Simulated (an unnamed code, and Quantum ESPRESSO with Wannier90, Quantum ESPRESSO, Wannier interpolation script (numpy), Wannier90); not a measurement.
# W: Hall conductivities by two programs

The same cell of W goes through two programs. Which numbers are robust?

Method: PBE, plane waves, spinors with spin–orbit coupling; Wannier interpolation, in the unnamed code, and Quantum ESPRESSO with Wannier90.

Most raw output is cut from this account.

### 1. Set-up

The structure is cubic, space group Im-3m (No. 229). Conventional cell: a = 3.165 Å, b = 3.165 Å, c = 3.165 Å, α = 90.00°, β = 90.00°, γ = 90.00°. Nearest to W lie 8 W at 2.74 Å.

Structure file:

```cif
data_structure
_symmetry_space_group_name_H-M 'P 1'
_symmetry_Int_Tables_number 1
_cell_length_a 2.7407
_cell_length_b 2.7407
_cell_length_c 2.7407
_cell_angle_alpha 109.471
_cell_angle_beta 109.471
_cell_angle_gamma 109.471
_cell_volume 15.85
loop_
_atom_site_label
_atom_site_type_symbol
_atom_site_fract_x
_atom_site_fract_y
_atom_site_fract_z
_atom_site_occupancy
W1 W 0.00000 0.00000 0.00000 1
```

The cell is taken from the Crystallography Open Database. 

### 2. SCF on spinors, the unnamed code

A spin Hall current needs spin–orbit coupling here, so the states are spinors from the start. The run fixes the density and the energy scale for the windows of the Wannier step. A path through the zone is solved too, as a test for the model.

Input file input.yaml:

```yaml
crystal:
  lattice:
    - [-1.582345, 1.582345, 1.582345]
    - [1.582345, -1.582345, 1.582345]
    - [1.582345, 1.582345, -1.582345]
  atoms:
    - { symbol: W, position: [0.0, 0.0, 0.0] }
kpoints:
  mp_grid: { grid: [9, 9, 9] }
  band_path:
    path:
      - [0.0, 0.0, 0.0]
      - [0.5, -0.5, 0.5]
      - [0.0, 0.0, 0.5]
      - [0.0, 0.0, 0.0]
      - [0.25, 0.25, 0.25]
      - [0.5, -0.5, 0.5]
    npoints: 15
scf:
  occupations: { method: fermi_dirac, width: 0.05 }
  n_extra_bands: 14
  max_iter: 120
  lower_state_search: "off"
hamiltonian:
  xc: pbe
  pseudopotentials: { kind: paw_fr, paw: { folder: soft_1 } }
magnetization:
  noncollinear: true
  spin_orbit: true
output:
  write_bands: true
  eigenvalues: true
checkpoint:
  write: ck
```

On the command line:

```bash
dft run input.yaml --threads 4 --pin off --max-ram 9216MiB --backend cpu --events-out ev --progress --plain --runs-dir out
```

The job ended after 1.6 s (4 threads of Arm Neoverse V2, shared host; peak memory 0.33 GiB; 4.8 s of CPU time).

This step gave:

```yaml
fermi_energy: 22.54 eV
```

The run, held to time reversal, converged; its Fermi energy lies at 22.54 eV on this program's zero.

### 3. Wannier functions

Hall sums need up to millions of k-points, far too many to solve directly. Wannier functions carry the Hamiltonian from a coarse mesh to any point. States in the frozen window are kept exactly on the mesh, and the wide outer window gives the s and p orbitals states to project on.

Trial orbitals: W 6s, W 6p and W 5d (18 spinor functions). The windows are counted from the Fermi energy of the run before: outer to 39.4 eV above it, frozen to 3.0 eV.

input.yaml, the sections that differ from step 2:

```yaml
kpoints:
  mp_grid: { grid: [9, 9, 9] }
checkpoint:
  read: ck
output:
  wannier:
    kmesh: [6, 6, 6]
    projections:
      - { species: W, l: s, shell: 6 }
      - { species: W, l: p, shell: 6 }
      - { species: W, l: d, shell: 5 }
    seedname: w
    disentanglement: { window: [12.65, 61.97], frozen_window: [12.65, 25.54] }
# crystal, scf, hamiltonian, magnetization: as in step 2
```

It took 5.7 s on 4 threads; peak memory 0.65 GiB.

The run wrote the overlaps, projections and energies for the next step.

### 4. Interpolation on dense meshes

The spin Berry curvature peaks sharply where spin–orbit coupling splits states near the Fermi energy, so the sum is repeated on finer meshes, and a temperature smooths the occupation step.

A script picks the subspace from the projections, lowers the spread by a short descent, and takes spin and orbital operators from the orthonormalised projections. Pairs of states closer than 0.02 eV are damped in the spin and orbital sums (the key broadening serves the optics alone). Meshes are rounded to multiples of the Wannier mesh, and the results are averaged over the point group, which imposes its zeros and equalities. The tops of the windows are set anew from the energies on the Wannier mesh. 

Input file berry.in:

```
seed = w
model = projections
fermi_energy = 22.53548
temperature = 100
threads = 4
electrons = 6
meshes = 42 42 42  96 96 96  138 138 138
reduce_mesh = true
outer_window = 12.65 59.93
frozen_window = 12.65 25.54
subspace_iterations = 15
spread_steps = 150
start = atomic
broadening = 0.2
bands_file = bands.tsv
path = 0 0 0  0.5 -0.5 0.5  0 -0 0.5  0 0 0  0.25 0.25 0.25  0.5 -0.5 0.5
check_window = 1.5
```

On the command line:

```bash
python berry.py berry.in
```

Wall time 31 s (4 threads); peak memory 0.42 GiB; 1.7 min of CPU time.

Counting electrons on the dense mesh moves the Fermi energy by -78 meV from the typed one; the mesh and smearing of the self-consistent run and the miss of the model all enter. All sums of the script use the moved value.

The model follows the run's bands within 1.5 eV of the Fermi energy to 12 meV r.m.s. and 47 meV at worst, inside the 50 and 400 meV that were set as limits.

On the meshes from coarse to fine the spin Hall component z:xy at 100 K reads -810, -814 and -812 (hbar/e) S/cm. The last step changes it by under 1 %, so at the Fermi energy the sum has settled for this model.

T = 100 K, mesh [138, 138, 138]. Spin Hall conductivity, z:xy = x:yz = y:zx against shift of the Fermi energy, zero at the neutral filling:

```
shift of the Fermi energy (eV)  spin Hall conductivity, z:xy = x:yz = y:zx ((hbar/e) S/cm)
                         -1.50                                                        -570
                         -1.35                                                        -761
                         -1.20                                                        -901
                         -1.05                                                        -999
                         -0.95                                                       -1058
                         -0.80                                                       -1093
                         -0.65                                                       -1043
                         -0.50                                                        -992
                         -0.35                                                        -939
                         -0.20                                                        -885
                         -0.05                                                        -830
                          0.00                                                        -812
                          0.05                                                        -795
                          0.20                                                        -741
                          0.35                                                        -654
                          0.50                                                        -568
                          0.65                                                        -498
                          0.80                                                        -442
                          0.95                                                        -400
                          1.05                                                        -375
                          1.20                                                        -345
                          1.35                                                        -319
                          1.50                                                        -290
```

### 5. The state with spin–orbit coupling, Quantum ESPRESSO

The second program starts from the same cell.

Input file scf.in:

```
&control
  calculation = 'scf', prefix = 'w', outdir = './tmp', pseudo_dir = './pseudo'
/
&system
  ibrav = 0, nat = 1, ntyp = 1
  ecutwfc = 63
  occupations = 'smearing', smearing = 'fd', degauss = 0.003675
  nbnd = 29
  noncolin = .true., lspinorb = .true.
/
&electrons
  conv_thr = 1e-09, mixing_beta = 0.4, mixing_mode = 'plain', electron_maxstep = 100
/
CELL_PARAMETERS angstrom
 -1.58234500 1.58234500 1.58234500
 1.58234500 -1.58234500 1.58234500
 1.58234500 1.58234500 -1.58234500
ATOMIC_SPECIES
 W 1.0 W.upf
ATOMIC_POSITIONS crystal
 W 0.00000000 0.00000000 0.00000000
K_POINTS automatic
 9 9 9 0 0 0
```

On the command line:

```bash
OMP_NUM_THREADS=1 mpirun -n 4 pw.x -nk 4 -in scf.in > scf.out
```

This step gave:

```yaml
fermi_energy: 22.66 eV
```

The run, held to time reversal, converged; its Fermi energy lies at 22.66 eV on this program's zero.

### 6. Non-self-consistent run

This interface needs every point of a uniform mesh, without symmetry, and many empty states for the outer window.

Input file nscf.in:

```
&control
  calculation = 'nscf', prefix = 'w', outdir = './tmp', pseudo_dir = './pseudo', verbosity = 'low'
/
&system
  ibrav = 0, nat = 1, ntyp = 1
  ecutwfc = 63
  occupations = 'smearing', smearing = 'fd', degauss = 0.003675
  nbnd = 46
  noncolin = .true., lspinorb = .true.
  nosym = .true., noinv = .true.
/
&electrons
  conv_thr = 1e-09, mixing_beta = 0.4, mixing_mode = 'plain', electron_maxstep = 100, diago_full_acc = .true.
/
CELL_PARAMETERS angstrom
 -1.58234500 1.58234500 1.58234500
 1.58234500 -1.58234500 1.58234500
 1.58234500 1.58234500 -1.58234500
ATOMIC_SPECIES
 W 1.0 W.upf
ATOMIC_POSITIONS crystal
 W 0.00000000 0.00000000 0.00000000
K_POINTS crystal
216
 0.0000000000 0.0000000000 0.0000000000 0.00462963
 0.0000000000 0.0000000000 0.1666666667 0.00462963
 0.0000000000 0.0000000000 0.3333333333 0.00462963
 ... (the rest of the uniform mesh)
```

On the command line:

```bash
OMP_NUM_THREADS=1 mpirun -n 4 pw.x -nk 4 -in nscf.in > nscf.out
```

### 7. The interface to Wannier90

Overlaps between neighbouring points give spreads and the position operator; the spin matrices serve the spin current.

Input file pw2wan.in:

```
&inputpp
  outdir = './tmp', prefix = 'w', seedname = 'w'
  write_mmn = .true., write_amn = .true., write_spn = .true., spn_formatted = .true.
/
```

On the command line:

```bash
OMP_NUM_THREADS=1 mpirun -n 4 pw2wannier90.x -in pw2wan.in > pw2wannier90.out
```

### 8. Wannier90

The subspace is chosen for smoothness across the zone with the frozen states kept; with no localisation steps the functions are the projections of the trial orbitals on that subspace.

Input file w.win:

```
num_wann = 18
num_bands = 38
exclude_bands = 1-8
dis_win_max = 64.8
dis_froz_max = 25.66
dis_num_iter = 40
dis_conv_tol = 1e-7
dis_mix_ratio = 0.8
num_iter = 0
conv_tol = 1e-6
conv_window = 4
num_print_cycles = 50
guiding_centres = true
spinors = true
spn_formatted = true
write_u_matrices = true
begin projections
f=0.000000,0.000000,0.000000:s;p;d
end projections
begin unit_cell_cart
ang
 -1.58234500 1.58234500 1.58234500
 1.58234500 -1.58234500 1.58234500
 1.58234500 1.58234500 -1.58234500
end unit_cell_cart
begin atoms_frac
W 0.00000000 0.00000000 0.00000000
end atoms_frac
mp_grid = 6 6 6
begin kpoints
 0.0000000000 0.0000000000 0.0000000000
 0.0000000000 0.0000000000 0.1666666667
 0.0000000000 0.0000000000 0.3333333333
 ... (the rest of the uniform mesh)
end kpoints
```

On the command line:

```bash
OMP_NUM_THREADS=1 mpirun -n 4 wannier90.x w > wannier90.out
```

Wannier90's subspace iteration was stopped at its cap, which is common practice; the check of the interpolation is the first test of the model.

Read from the output:

```yaml
gauge_invariant_spread: 16.69 Å²
diagonal_spread: 0.002886 Å²
off_diagonal_spread: 11.84 Å²
total_spread: 28.54 Å²
```

Interpolated by postw90 (geninterp) along a path through the zone, the model misses the run's bands near the Fermi energy by 16 meV r.m.s. (61 meV at most).

### 9. Sums over the zone

The same sums are made on Wannier90's model.

A script takes Wannier90's subspace and gauge as they are, with no iterations of its own, and reads the exact spin matrices. Pairs of states closer than 0.02 eV are damped in the spin and orbital sums (the key broadening serves the optics alone). Meshes are rounded to multiples of the Wannier mesh, and the results are averaged over the point group, which imposes its zeros and equalities. 

Input file berry.in:

```
seed = w
model = wannier90
reduce_mesh = true
fermi_energy = 22.66284
temperature = 100
threads = 4
electrons = 6
meshes = 42 42 42  96 96 96  138 138 138
outer_window = 12.73 64.8
frozen_window = 12.73 25.66
broadening = 0.1
```

On the command line:

```bash
python berry.py berry.in
```

Run time: 25 s. Hardware: 4 threads; peak memory 0.33 GiB; 94 s of CPU time.

Counting electrons on the dense mesh moves the Fermi energy by -75 meV from the typed one; the mesh and smearing of the self-consistent run and the miss of the model all enter. All sums of the script use the moved value.

The model follows the run's bands within 1.5 eV of the Fermi energy to 16 meV r.m.s. and 61 meV at worst, inside the 50 and 400 meV that were set as limits.

On the meshes from coarse to fine the spin Hall component z:xy at 100 K reads -808, -812 and -810 (hbar/e) S/cm. The last step changes it by under 1 %, so at the Fermi energy the sum has settled for this model.

### 10. Side by side

Potentials: PAW in the unnamed code, norm-conserving in Quantum ESPRESSO. Cutoffs 420 and 857.2 eV, self-consistent meshes 9×9×9 and 9×9×9, smearing 0.05 and 0.05 eV.

```
                                              quantity  unnamed  Quantum ESPRESSO
                spin Hall conductivity ((hbar/e) S/cm)     -812              -810
miss along the path near the Fermi energy, r.m.s. (eV)  0.01179            0.0158
```

The runs together, line z:xy. The spin Hall conductivity, z:xy by shift of the Fermi energy, zero at the neutral filling; values in (hbar/e) S/cm:

```
shift of the Fermi energy (eV)  unnamed  Quantum ESPRESSO
                         -1.50    -570              -568
                         -1.40    -713              -729
                         -1.35    -761              -776
                         -1.25    -861              -871
                         -1.20    -901              -911
                         -1.10    -969              -979
                         -1.00   -1030             -1040
                         -0.95   -1058             -1069
                         -0.85   -1092             -1104
                         -0.75   -1079             -1087
                         -0.70   -1061             -1070
                         -0.60   -1025             -1032
                         -0.55   -1008             -1016
                         -0.45    -977              -982
                         -0.35    -939              -943
                         -0.30    -922              -924
                         -0.20    -885              -886
                         -0.10    -850              -849
                         -0.05    -830              -829
                          0.00    -812              -810
                          0.05    -795              -793
                          0.10    -780              -777
                          0.20    -741              -738
                          0.30    -684              -679
                          0.35    -654              -650
                          0.45    -592              -589
                          0.55    -542              -540
                          0.60    -518              -516
                          0.70    -479              -477
                          0.75    -460              -460
                          0.85    -430              -430
                          0.95    -400              -401
                          1.00    -389              -391
                          1.10    -366              -368
                          1.20    -345              -349
                          1.25    -337              -340
                          1.35    -319              -325
                          1.40    -312              -316
                          1.50    -290              -295
```

### 11. Size in conductance quanta

The volume an atom is 15.85 Å³, and its cube root, d = 2.51 Å, serves as a length scale. One conductance quantum over that length gives (e²/h)/d = 3.874×10⁻⁵ S / 2.51×10⁻⁸ cm = 1543 S/cm. The computed -810 (ħ/e) × S/cm is -0.52 of that. For a sample with a resistivity of 50 μΩ cm (σ = 2×10⁴ S/cm, a value assumed for the example) the spin Hall angle, θ = (2e/ħ) σ_s/σ, would be 2 × -810/20000 = -8.1 %; authors who leave out the factor 2 quote half of that.

### 12. Outcome

```json
{"spin Hall conductivity, the unnamed code": "-812 (hbar/e) S/cm", "spin Hall conductivity, Quantum ESPRESSO": "-810 (hbar/e) S/cm"}
```

In words: The spin Hall conductivities, -812 and -810, differ by 0.25 % of the larger. Along the transition series the intrinsic spin Hall conductivity tends to be negative up to about seven s and d electrons an atom and positive beyond, following the sign of L·S. This crystal has 6, and its sign follows the trend. Over the scan the two curves (z:xy) lie furthest apart at a shift of -1.45 eV (-653 against -669), which is 1.5 % of the larger curve's peak. Both models are summed by one script on like meshes, so this tests the states and the Wannier functions, not the sum. The spin operators differ too: projected for the unnamed code, exact for Quantum ESPRESSO. postw90, at 0 K, on coarse meshes and at the typed Fermi energy (+75 meV from the one used above), gives a spin Hall component z:xy of -710 on 30×30×30; sums at 0 K on such meshes scatter, so these are rough checks. Only the intrinsic part is computed; wherever there are carriers, scattering adds side-jump and skew parts of either sign.

[Logs and program files are shortened in this print: banners, set-up blocks, solver, clock and traceback lines can be left out without a mark of their own.]

[Logs are printed without paths, hosts, clocks, repeated set-up lines and the standing remarks that a program may print on its own settings, such as how far it seeks lower states.]

[Hosts, paths, dates, database ids (printed as entryN), source tags and the programs' standing remarks are cut or masked in the printed files.]

[Where a cell is said to come from a database of computed structures, the database is the Materials Project.]

[Lattice constants of own cells that a recipe calls measured were typed without a cited source.]

[This study's Quantum ESPRESSO runs used version 7.5.]
